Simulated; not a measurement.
# Polarisability and absorbance of two-dimensional Te2Pt (model structure)

Aim: how much light one layer of Te2Pt (model structure) absorbs, and at which energies. The structure is a model built here, which may or may not match a known phase.

Method: DFT, PBE, plane-wave PAW, default files, scalar-relativistic, independent-particle optical response without local fields.

### Step 1. The starting structure

The cell holds 3 atoms: 1 Pt and 2 Te. Cell: a = 4.045 Å, b = 4.045 Å, c = 29.298 Å, α = 90.0°, β = 90.0°, γ = 120.0°. All Se replaced by Te in a single layer of PtSe2. Vacuum lies along c. The height across the vacuum is the one that the program set for its solve, not the one typed.

### Step 2. Relaxation

The structure was built or cut out here, so it is relaxed before any spectrum is computed.

This step: DFT, PBE, plane-wave PAW, default files, scalar-relativistic, relaxation.

input.yaml reads:

```yaml
crystal:
  lattice:
    - [4.04489787, 0.0, 0.0]
    - [-2.02244894, 3.50298431, 0.0]
    - [0.0, 0.0, 18.531]
  atoms:
    - { symbol: Pt, position: [0.33333333, 0.66666667, 0.5] }
    - { symbol: Te, position: [0.0, 0.0, 0.57417562] }
    - { symbol: Te, position: [0.66666667, 0.33333333, 0.42582438] }
  periodic: [true, true, false]
kpoints:
  mp_grid: { grid: [8, 8, 1] }
scf:
  occupations: { method: fermi_dirac, width: 0.05 }
hamiltonian:
  xc: pbe
  pseudopotentials: { kind: paw }
output:
  forces: true
  stress: true
relax:
  f_tol: 0.02
  max_steps: 50
  cell: {}
```

Launch:

```console
dft run input.yaml --threads 4 --pin off --max-ram 8192MiB --backend cpu --events-out ev --progress --plain --runs-dir out
```

Numbers of over 12 decimals in the logs are rounded to 6 here.

What it wrote:

```text
Warning: crystal.periodic: the lattice vector that does not repeat stood 0.000° off the slab's normal, 18.531 Å along it as the deck builds it. The run solves the slab on a vector along the normal, 29.298 Å long, with every atom where it was (on the deck's vector they left 15.78 Å outside them, and the widest stretch free of ions among them is 1.37 Å). A fractional position that the run reports is one of the run's ce [...]
crystal.periodic: the lattice vector that does not repeat stood 0.000° off the slab's normal, 18.531 Å along it as the deck builds it. The run solves the slab on a vector along the normal, 29.298 Å long, with every atom where it was (on the deck's vector they left 15.78 Å outside them, and the widest stretch free of ions among them is 1.37 Å). A fractional position that the run reports is one of the run's cell, which [...]
Engine: dft, aarch64-unknown-linux-gnu
Pseudopotentials: kind: paw
Pseudopotential: Pt, paw, valence charge 18, recommended cutoff 420 eV (normal), Pt.paw
Pseudopotential: Te, paw, valence charge 16, recommended cutoff 420 eV (normal), Te.paw
Functional definition: PBE
  parameter kappa = 0.804
  parameter beta = 0.066725
  exchange = pbe_x(kappa = kappa, mu = beta*pi^2/3)
  correlation = pbe_c(beta = beta)
Crystal: 3 atoms, lattice volume = 415.132 Å³
Basis set: ecut = 420 eV, 8125 PW (Γ), exchange–correlation on 60×60×400 points (8 copies of the dense FFT grid, shifted against one another)
Bands: 30, of which v1, the nominal top of the filled ones, is band 25 counted from 1 (24 counted from 0)
Symmetry: 12 space group operations
Space group: P-3m1 (ITA 164), of the structure as read, at distance tolerance 7.5e-5 Å
k-points: 10 of 64
Non-local potential: Pt, projectors of the file, l = 0: 3, l = 1: 2, l = 2: 2, l = 3: 1
Non-local potential: Te, projectors of the file, l = 0: 2, l = 1: 2, l = 2: 2, l = 3: 2
PAW form: soft (Blöchl's): semilocal exchange-correlation on the pseudo side does not see the compensation charge
PAW one-centre angular grid: Pt, 590 points (default); XC on 64 Gauss nodes
PAW one-centre angular grid: Te, 590 points (default); XC on 64 Gauss nodes
Initial density: superposition of atomic densities (neutral atoms: chi_scale 0, normalization atom), corrected by the library's trained network
Initial wavefunctions: pseudopotential atomic-orbital guess
Functional: x = pbe(κ = 0.804, μ = 0.219515), c = pbe(β = 0.066725)
SCF iter   1: F=—  HF=-26484.020486 eV  |F-HF|=—  |Δ(HF+E_count)|=         —  Δρ=1.36e-3  dr2=7.55e-3  ethr=1.77e-3  ⟨swp⟩=15.4  Hψ=2146  notcnv=0
preconditioner: auto → Resta (q_TF=auto, 1.917 Å⁻¹)  ε∞=2.1  [insulator: Δε(μ)=0.854 eV  Ē_g=8.234 eV  σ=0.050 eV  W_gap=1.00  n_scr=58 (ndim 8)  ℏωp=8.5 eV  f_vac=0.770  D(μ)=0.00/eV (n_scr^D=0)  ε∞_Penn≈2.1  vacuum switching on, ρ_ref=4.9e-3 e/Å³]
SCF iter   2: F=—  HF=-26484.018433 eV  |F-HF|=—  |Δ(HF+E_count)|=   2.05e-3  Δρ=8.10e-4  dr2=5.57e-3  ethr=1.51e-5  ⟨swp⟩=3.4  Hψ=828  notcnv=0  defer=1
SCF iter   3: F=—  HF=-26484.017807 eV  |F-HF|=—  |Δ(HF+E_count)|=   6.26e-4  Δρ=4.04e-4  dr2=4.12e-4  ethr=1.11e-5  ⟨swp⟩=2.9  Hψ=435  notcnv=0  defer=1
SCF iter   4: F=—  HF=-26484.018124 eV  |F-HF|=—  |Δ(HF+E_count)|=   3.18e-4  Δρ=1.03e-4  dr2=2.48e-5  ethr=8.24e-7  ⟨swp⟩=3.0  Hψ=567  notcnv=0  defer=1
SCF iter   5: F=—  HF=-26484.018137 eV  |F-HF|=—  |Δ(HF+E_count)|=   1.25e-5  Δρ=2.31e-5  dr2=1.99e-6  ethr=4.96e-8  ⟨swp⟩=3.1  Hψ=572  notcnv=0  defer=1
SCF iter   6: F=-26484.018139 eV  HF=-26484.018139 eV  |F-HF|=8.56e-8  |Δ(HF+E_count)|=   2.15e-6  Δρ=4.11e-6  dr2=9.57e-8  ethr=2.00e-10  ⟨swp⟩=5.8  Hψ=1763  notcnv=0
SCF 1 converged in 6 iterations: F = -26484.018139 eV  dr2 = 9.57e-8
  greatest PAW one-centre occupation: 1.000 electrons in one spin orbital (limit 2), on the Pt atom at site 0 (counted from 0), in its partial waves of l = 0
relax step   1: F+E_penalty+E_count = -26484.01813889 eV  Δ(F+E_penalty+E_count) = +0.000e0 eV  max|allowed force component| = 4.597e-2 eV/Å  Δτ_max = 0.0000 Å  P = -0.346 N/m  Ω = 415.132 Å³  fix = [c, alpha, beta]  reactions: c -0.000 N/m  (6 SCF iters, dr2 threshold 1.00e-7 eV, accepted)
Crystal: 3 atoms, lattice volume = 409.925 Å³
Basis set: ecut = 420 eV, 8077 PW (Γ), exchange–correlation on 60×60×400 points (8 copies of the dense FFT grid, shifted against one another)
Initial density: handed on by an earlier stage of this run
Initial wavefunctions: those handed on with the density
iter 1 solved again at ethr=4.51e-6 eV; its pass at ethr=3.10e-3 eV (dr2=2.25e-3 eV) is discarded
SCF iter   1: F=—  HF=-26484.017906 eV  |F-HF|=—  |Δ(HF+E_count)|=         —  Δρ=9.68e-4  dr2=2.27e-3  ethr=4.51e-6  ⟨swp⟩=3.1  Hψ=2057  notcnv=0
preconditioner: auto → Resta (q_TF=auto, 1.921 Å⁻¹)  ε∞=2.1  [insulator: Δε(μ)=0.735 eV  Ē_g=8.190 eV  σ=0.050 eV  W_gap=1.00  n_scr=58 (ndim 8)  ℏωp=8.6 eV  f_vac=0.766  D(μ)=0.00/eV (n_scr^D=0)  ε∞_Penn≈2.1  vacuum switching on, ρ_ref=4.9e-3 e/Å³]
SCF iter   2: F=—  HF=-26484.017538 eV  |F-HF|=—  |Δ(HF+E_count)|=   3.68e-4  Δρ=4.79e-4  dr2=5.49e-4  ethr=4.51e-6  ⟨swp⟩=3.5  Hψ=617  notcnv=0
SCF iter   3: F=—  HF=-26484.017539 eV  |F-HF|=—  |Δ(HF+E_count)|=   9.67e-7  Δρ=3.04e-4  dr2=4.55e-4  ethr=1.10e-6  ⟨swp⟩=2.8  Hψ=514  notcnv=0
SCF iter   4: F=—  HF=-26484.017495 eV  |F-HF|=—  |Δ(HF+E_count)|=   4.46e-5  Δρ=6.81e-5  dr2=1.33e-5  ethr=9.10e-7  ⟨swp⟩=2.5  Hψ=402  notcnv=0
SCF iter   5: F=—  HF=-26484.017462 eV  |F-HF|=—  |Δ(HF+E_count)|=   3.30e-5  Δρ=1.68e-5  dr2=9.26e-7  ethr=2.66e-8  ⟨swp⟩=3.3  Hψ=586  notcnv=0
SCF iter   6: F=-26484.017462 eV  HF=-26484.017462 eV  |F-HF|=5.31e-8  |Δ(HF+E_count)|=   3.09e-7  Δρ=3.98e-6  dr2=9.69e-8  ethr=3.68e-10  ⟨swp⟩=7.4  Hψ=1435  notcnv=0
SCF 2 converged in 6 iterations: F = -26484.017462 eV  dr2 = 9.69e-8
relax step   2: F+E_penalty+E_count = -26484.01746193 eV  Δ(F+E_penalty+E_count) = +6.770e-4 eV  max|allowed force component| = 1.833e-1 eV/Å  Δτ_max = 0.0352 Å  P = -0.366 N/m  Ω = 409.925 Å³  energy of the carried Pulay correction = +2.390e-4 eV  fix = [c, alpha, beta]  (6 SCF iters, dr2 threshold 1.84e-7 eV, rejected (line search))
Crystal: 3 atoms, lattice volume = 411.572 Å³
iter 1 solved again at ethr=1.12e-6 eV; its pass at ethr=3.10e-3 eV (dr2=5.58e-4 eV) is discarded
SCF iter   1: F=—  HF=-26484.020715 eV  |F-HF|=—  |Δ(HF+E_count)|=         —  Δρ=5.01e-4  dr2=6.04e-4  ethr=1.12e-6  ⟨swp⟩=3.2  Hψ=1906  notcnv=0
preconditioner: auto → Resta (q_TF=auto, 1.920 Å⁻¹)  ε∞=2.1  [insulator: Δε(μ)=0.796 eV  Ē_g=8.222 eV  σ=0.050 eV  W_gap=1.00  n_scr=58 (ndim 8)  ℏωp=8.6 eV  f_vac=0.769  D(μ)=0.00/eV (n_scr^D=0)  ε∞_Penn≈2.1  vacuum switching on, ρ_ref=4.9e-3 e/Å³]
SCF iter   2: F=—  HF=-26484.020601 eV  |F-HF|=—  |Δ(HF+E_count)|=   1.14e-4  Δρ=2.50e-4  dr2=1.05e-4  ethr=1.12e-6  ⟨swp⟩=2.9  Hψ=501  notcnv=0
SCF iter   3: F=—  HF=-26484.020615 eV  |F-HF|=—  |Δ(HF+E_count)|=   1.32e-5  Δρ=1.11e-4  dr2=7.88e-5  ethr=2.10e-7  ⟨swp⟩=2.4  Hψ=576  notcnv=0
SCF iter   4: F=—  HF=-26484.020601 eV  |F-HF|=—  |Δ(HF+E_count)|=   1.32e-5  Δρ=4.40e-5  dr2=1.10e-5  ethr=1.58e-7  ⟨swp⟩=2.9  Hψ=463  notcnv=0
SCF iter   5: F=—  HF=-26484.020604 eV  |F-HF|=—  |Δ(HF+E_count)|=   2.21e-6  Δρ=9.49e-6  dr2=3.19e-7  ethr=2.20e-8  ⟨swp⟩=3.0  Hψ=455  notcnv=0
SCF iter   6: F=—  HF=-26484.020569 eV  |F-HF|=—  |Δ(HF+E_count)|=   3.48e-5  Δρ=3.57e-6  dr2=7.86e-8  ethr=6.38e-10  ⟨swp⟩=3.2  Hψ=527  notcnv=0
SCF iter   7: F=—  HF=-26484.020569 eV  |F-HF|=—  |Δ(HF+E_count)|=   1.12e-8  Δρ=4.52e-7  dr2=9.49e-10  ethr=1.57e-10  ⟨swp⟩=3.3  Hψ=558  notcnv=0
SCF iter   8: F=—  HF=-26484.020569 eV  |F-HF|=—  |Δ(HF+E_count)|=   2.11e-9  Δρ=1.07e-7  dr2=6.23e-11  ethr=1.90e-12  ⟨swp⟩=3.6  Hψ=699  notcnv=0
SCF iter   9: F=-26484.020569 eV  HF=-26484.020569 eV  |F-HF|=2.55e-11  |Δ(HF+E_count)|=  2.91e-11  Δρ=1.80e-8  dr2=1.21e-12  ethr=1.00e-12  ⟨swp⟩=9.4  Hψ=1768  notcnv=0
SCF 3 converged in 9 iterations: F = -26484.020569 eV  dr2 = 1.21e-12
relax step   3: F+E_penalty+E_count = -26484.02056880 eV  Δ(F+E_penalty+E_count) = -2.430e-3 eV  max|allowed force component| = 2.102e-2 eV/Å  Δτ_max = 0.0153 Å  P = -0.150 N/m  Ω = 411.572 Å³  energy of the carried Pulay correction = +1.631e-4 eV  fix = [c, alpha, beta]  reactions: c -0.000 N/m  (9 SCF iters, accepted)
[...]
relax step   4: F+E_penalty+E_count = -26484.02075157 eV  Δ(F+E_penalty+E_count) = -1.828e-4 eV  max|allowed force component| = 7.715e-3 eV/Å  Δτ_max = 0.0009 Å  P = -0.030 N/m  Ω = 410.694 Å³  energy of the carried Pulay correction = +2.035e-4 eV  fix = [c, alpha, beta]  reactions: c -0.000 N/m  (5 SCF iters, dr2 threshold 3.47e-8 eV, accepted)
Basis set: ecut = 420 eV, 8077 PW (Γ), exchange–correlation on 54×54×400 points (8 copies of the dense FFT grid, shifted against one another)
Initial wavefunctions: pseudopotential atomic-orbital guess (no wavefunctions were taken with the density)
iter 1 solved again at ethr=1.61e-6 eV; its pass at ethr=3.10e-3 eV (dr2=8.06e-4 eV) is discarded
SCF iter   1: F=—  HF=-26484.020580 eV  |F-HF|=—  |Δ(HF+E_count)|=         —  Δρ=7.90e-6  dr2=5.64e-8  ethr=1.61e-6  ⟨swp⟩=6.0  Hψ=3185  notcnv=0
eigensolver tolerance schedule: the retry pair's looser diagonalisation over-reported the residual by 14293.94 of it (diagonalisation noise at an unbounded share of the residual, at the tolerance the schedule requests for it); recorded, not acted on — ethr = c·dr2/N_el stays at c = 1.0e-1
preconditioner: auto → Resta (q_TF=auto, 1.921 Å⁻¹)  ε∞=2.1  [insulator: Δε(μ)=0.791 eV  Ē_g=8.234 eV  σ=0.050 eV  W_gap=1.00  n_scr=58 (ndim 8)  ℏωp=8.6 eV  f_vac=0.768  D(μ)=0.00/eV (n_scr^D=0)  ε∞_Penn≈2.1  vacuum switching on, ρ_ref=4.9e-3 e/Å³]
SCF iter   2: F=—  HF=-26484.020552 eV  |F-HF|=—  |Δ(HF+E_count)|=   2.77e-5  Δρ=4.57e-6  dr2=7.11e-8  ethr=1.13e-10  ⟨swp⟩=5.3  Hψ=1022  notcnv=0
SCF iter   3: F=—  HF=-26484.020552 eV  |F-HF|=—  |Δ(HF+E_count)|=   3.38e-9  Δρ=3.02e-6  dr2=3.56e-8  ethr=1.13e-10  ⟨swp⟩=2.9  Hψ=577  notcnv=0
SCF iter   4: F=—  HF=-26484.020552 eV  |F-HF|=—  |Δ(HF+E_count)|=  9.09e-10  Δρ=7.78e-7  dr2=1.15e-9  ethr=7.13e-11  ⟨swp⟩=2.3  Hψ=415  notcnv=0
SCF iter   5: F=—  HF=-26484.020552 eV  |F-HF|=—  |Δ(HF+E_count)|=  4.95e-10  Δρ=1.27e-7  dr2=4.65e-11  ethr=2.31e-12  ⟨swp⟩=3.5  Hψ=612  notcnv=0
SCF iter   6: F=-26484.020552 eV  HF=-26484.020552 eV  |F-HF|=1.02e-10  |Δ(HF+E_count)|=    0.00e0  Δρ=5.04e-8  dr2=1.68e-11  ethr=1.00e-12  ⟨swp⟩=10.0  Hψ=1818  notcnv=0
SCF 5 converged in 6 iterations: F = -26484.020552 eV  dr2 = 1.68e-11
relax step   5: F+E_penalty+E_count = -26484.02055201 eV  Δ(F+E_penalty+E_count) = +1.996e-4 eV  max|allowed force component| = 7.686e-3 eV/Å  Δτ_max = 0.0000 Å  P = -0.030 N/m  Ω = 410.694 Å³  fix = [c, alpha, beta]  reactions: c -0.000 N/m  stress off target by 2.99e-2 N/m on what of the cell is left free  SCF on the basis re-selected at this cell (its energy is not comparable with the rows above)  (6 SCF iters)
basis re-selected at this cell: Δ(F+E_penalty+E_count) = +1.996e-4 eV, ΔP = +0.000 N/m vs the last step (what re-selecting the basis moved, of the pressure what is left beyond the Pulay correction that the steps carried, after the strain that the cell walked since its last selection, with what the two solves' SCF thresholds leave and, on support functions, any second-order correction that the steps lacked; it is no measure of the basis error at this ecutwfc). The dense FFT grid was sized anew with the basis: this SCF ran on 27×27×200 points, the steps before it on 30×30×200, so part of this shift can come from that change (see relax.cell in the input reference). [rest of the remark cut]
SCF converged after 6 iterations
Free energy (F): -26484.020552 eV
Harris-Foulkes:  -26484.020552 eV  (|F-HF|=1.02e-10)
Internal energy: -26484.020498 eV  (E = F + TS)
E sigma→0 (E₀):  -26484.020525 eV
Entropy (-TS):   -0.000054 eV (-0.018 meV/atom)
Fermi energy:    -4.412245 eV
--- Per-component energies (eV) ---
  E_band       = -1593.239729
  E_kinetic    = 998.394326
  E_local      = -100075.355033  (includes V_loc(G=0)·N_el)
  E_nonlocal   = -421.763728
  E_hartree    = 49732.850661
  E_xc         = -510.136759
  E_vxc        = -510.747668  (∫ρ·V_xc dr)
  E_paw        = -18779.164076  (= ΣΔE_a)
  E_vpaw       = -1049.468509  (= ΣTr[D̂ρ^β])
  E_aug_tail   = -0.000139  (compensation charges beyond the density's cutoff)
  E_ewald      = 42571.154249
  E_smearing   = -0.000054  (= −TS)
  E_closure    = 0.000000  (closes the sum)
  Σ components = -26484.020552   (vs F -26484.020552, Δ=0.00e0)
--- Forces (eV/Å), atoms counted from 1 ---
  atom   1  Pt     0.00000000     0.00000000     0.00000000
  atom   2  Te    -0.00000000     0.00000000    -0.00768565
  atom   3  Te     0.00000000    -0.00000000     0.00768565
  max |Σ_I F_I| component: 1.73e-18 eV/Å
--- 2D stress c σ (N/m, compression-positive) ---
       -0.029876       0.000000      -0.000000
        0.000000      -0.029876      -0.000000
       -0.000000      -0.000000      -0.000000
  P = ½ c Tr σ = -0.0299 N/m
--- Relaxed structure (4 steps of the walk, 3 accepted, 1 SCFs on fresh bases) ---
  F+E_penalty+E_count = -26484.02055201 eV   max|allowed force component| = 7.686e-3 eV/Å   (the final SCF, on the basis selected at the relaxed cell)
  cell:  # Å, volume = 410.6939 Å³
    - [4.023217, 2.8712777779182843e-9, 0]
    - [-2.011608, 3.484208, 0]
    - [0, 0, 29.298194]
  atoms:
    - { symbol: Pt, position: [0.333333, 0.666667, 0.316248] }
    - { symbol: Te, position: [4.2859976873319947e-19, 0, 0.363718] }
    - { symbol: Te, position: [0.666667, 0.333333, 0.268778] }
```

Run time: 7.3 s. Hardware: 4 threads of Arm Neoverse V2, shared host; peak memory 0.77 GiB.

With the open boundary the program solves in a cell lengthened to 29.3 Å along the normal; volumes below are of that cell.

Relaxation path:

```
step  energy less that of the first step (eV)  largest force component (eV/Å)  volume (Å³)
   1                                   0.0000                          0.0460       415.13
   2                                   0.0007                          0.1833       409.92
   3                                  -0.0024                          0.0210       411.57
   4                                  -0.0026                          0.0077       410.69
  5*                                  -0.0024                          0.0077       410.69
```

Relaxation steps marked * repeat the geometry before them on a plane-wave basis chosen anew for their cell, so energy and pressure can jump there. Relaxation step 2 was tried and not accepted.

The run keeps the 12 symmetry operations that it works with, so distortions that break them were not tested.

```csv
cell as run,before,after,change
a (Å),4.045,4.023,-0.5 %
b (Å),4.045,4.023,-0.5 %
```

The atoms that moved most (Å, along periodic axes as changes of fractional coordinates times the final cell, across vacuum about the mean position):

```
atom     dx     dy      dz  length
 Te2  0.000  0.000   0.016   0.016
 Te3  0.000  0.000  -0.016   0.016
```

Final coordinates:

```xyz
3
Lattice="4.0232 0.0000 0.0000 -2.0116 3.4842 0.0000 0.0000 0.0000 29.2982" Properties=species:S:1:pos:R:3
Pt    0.0000    2.3228    9.2655
Te    0.0000    0.0000   10.6563
Te    2.0116    1.1614    7.8747
```

The relaxation ends with a largest force component of 0.0077 eV/Å.

### Step 3. Ground state and bands

The self-consistent density comes first; it also tells whether there is a gap, which decides the occupations and the need for a Drude term.

This step: DFT, PBE, plane-wave PAW, default files, scalar-relativistic, ground state.

The cell differs from the one that the last finished run ended in (c 29.298 → 17.780 Å).

input.yaml reads:

```yaml
crystal:
  lattice:
    - [4.0232165229, 2.9e-09, 0.0]
    - [-2.0116082639, 3.4842077123, 0.0]
    - [0.0, 0.0, 17.78]
  atoms:
    - { symbol: Pt, position: [0.3333333333, 0.6666666667, 0.5] }
    - { symbol: Te, position: [0.0, 0.0, 0.5782213875] }
    - { symbol: Te, position: [0.6666666667, 0.3333333333, 0.4217786125] }
kpoints:
  mp_grid: { grid: [8, 8, 1] }
  band_path:
    path:
      - [0.0, 0.0, 0.0]
      - [0.5, 0.0, 0.0]
      - [0.33333333, 0.33333333, 0.0]
      - [0.0, 0.0, 0.0]
    npoints: 20
scf:
  occupations: { method: fermi_dirac, width: 0.05 }
  n_extra_bands: 7
hamiltonian:
  xc: pbe
  pseudopotentials: { kind: paw }
output:
  forces: true
  stress: true
  populations: true
  write_bands: true
```

What it wrote:

```text
[...]
Crystal: 3 atoms, lattice volume = 249.235 Å³
Basis set: ecut = 420 eV, 4895 PW (Γ), exchange–correlation on 54×54×240 points (8 copies of the dense FFT grid, shifted against one another)
Bands: 32, of which v1, the nominal top of the filled ones, is band 25 counted from 1 (24 counted from 0)
Symmetry: 12 space group operations
[...]
k-points: 10 of 64
[...]
SCF iter   1: F=—  HF=-26484.020924 eV  |F-HF|=—  |Δ(HF+E_count)|=         —  Δρ=1.91e-3  dr2=9.16e-3  ethr=1.77e-3  ⟨swp⟩=8.9  Hψ=1596  notcnv=0  defer=3
[...]
SCF iter   7: F=-26484.020557 eV  HF=-26484.020557 eV  |F-HF|=2.43e-8  |Δ(HF+E_count)|=   2.12e-7  Δρ=2.09e-6  dr2=1.31e-8  ethr=2.00e-10  ⟨swp⟩=12.9  Hψ=1516  notcnv=0
SCF 1 converged in 7 iterations: F = -26484.020557 eV  dr2 = 1.31e-8
[...]
NSCF: frozen V_eff on 61 k-points
SCF converged after 7 iterations
Free energy (F): -26484.020557 eV
[...]
Internal energy: -26484.020503 eV  (E = F + TS)
E sigma→0 (E₀):  -26484.020530 eV
Entropy (-TS):   -0.000054 eV (-0.018 meV/atom)
Fermi energy:    0.900777 eV
[...]
--- Forces (eV/Å), atoms counted from 1 ---
  atom   1  Pt     0.00000000     0.00000000     0.00000000
  atom   2  Te     0.00000000     0.00000000    -0.00766954
  atom   3  Te    -0.00000000    -0.00000000     0.00766954
  max |Σ_I F_I| component: 2.60e-18 eV/Å
--- Stress (GPa, compression-positive) ---
       -0.016801      -0.000000       0.000000
       -0.000000      -0.016801       0.000000
        0.000000       0.000000      -0.013785
  P = ⅓ Tr σ = -0.0158 GPa (-0.158 kbar)
--- Band table (eV; the first three rows and the last of 10) ---
  k-point 0: bands = [... 21 lower, -1.3384, -0.0942, 0.5429, 0.5429, 2.8724, 2.8724, 4.3241, 4.6478, ... 3 higher]
  k-point 1: bands = [... 21 lower, -1.6441, 0.0320, 0.1787, 0.3896, 1.9255, 2.6676, 4.7262, 5.0554, ... 3 higher]
  k-point 2: bands = [... 21 lower, -2.1394, -0.6988, -0.1767, 0.1058, 1.3483, 2.5199, 4.4718, 5.3946, ... 3 higher]
  k-point 9: bands = [... 21 lower, -2.4539, -2.0014, -1.0925, -0.9983, 1.5166, 1.8672, 4.8911, 6.8359, ... 3 higher]
--- Löwdin populations: 3 sites ---
  site symbol       q [e]
     0     Pt     17.7196
     1     Te     16.0212
     2     Te     16.0212
  spilling = 0.004761 (of n_electrons = 50.000000)
```

Run time: 2.9 s. Hardware: 4 threads; peak memory 0.62 GiB.

The column dr2 measures how far the density is from self-consistency, as an energy; F and HF (Harris–Foulkes) agree once it is small.

This step gave:

* free energy: -26484.0206 eV
* Fermi energy: 0.9008 eV
* gap by band count: 0.7905 eV
* electrons: 50
* symmetry operations: 12
* gap on the path: 0.7570 eV
* least direct gap on the path: 1.041 eV

There is a gap, 0.76 eV on the path, so no carriers' term is needed. The cell is left with forces up to 0.01 eV/Å after its relaxation.

Electronic bands along the path, in eV, zero at the Fermi level; v1 is the highest filled band, c1 the lowest empty one:

| point | v4 | v3 | v2 | v1 | c1 | c2 | c3 | c4 |
| --- | --- | --- | --- | --- | --- | --- | --- | --- |
| Γ | -2.24 | -0.99 | -0.36 | -0.36 | 1.97 | 1.97 | 3.42 | 3.75 |
| halfway | -3.04 | -1.60 | -1.08 | -0.80 | 0.45 | 1.62 | 3.57 | 4.49 |
| M | -3.21 | -2.90 | -2.40 | -1.96 | 1.31 | 1.71 | 2.81 | 4.67 |
| halfway | -3.28 | -3.11 | -1.94 | -1.92 | 0.86 | 1.17 | 3.60 | 5.67 |
| K | -3.40 | -2.80 | -2.00 | -2.00 | 0.73 | 0.73 | 4.06 | 6.22 |
| halfway | -3.16 | -1.70 | -1.68 | -0.67 | 0.69 | 0.96 | 4.34 | 4.71 |
| Γ | -2.24 | -0.99 | -0.36 | -0.36 | 1.97 | 1.97 | 3.42 | 3.75 |

(Continued in part 2 of 2.)

[Logs are printed without paths, hosts, clocks, repeated set-up lines and the standing remarks that a program may print on its own settings, such as how far it seeks lower states.]

[Hosts, paths, dates, database ids (printed as entryN), source tags and the programs' standing remarks are cut or masked in the printed files.]
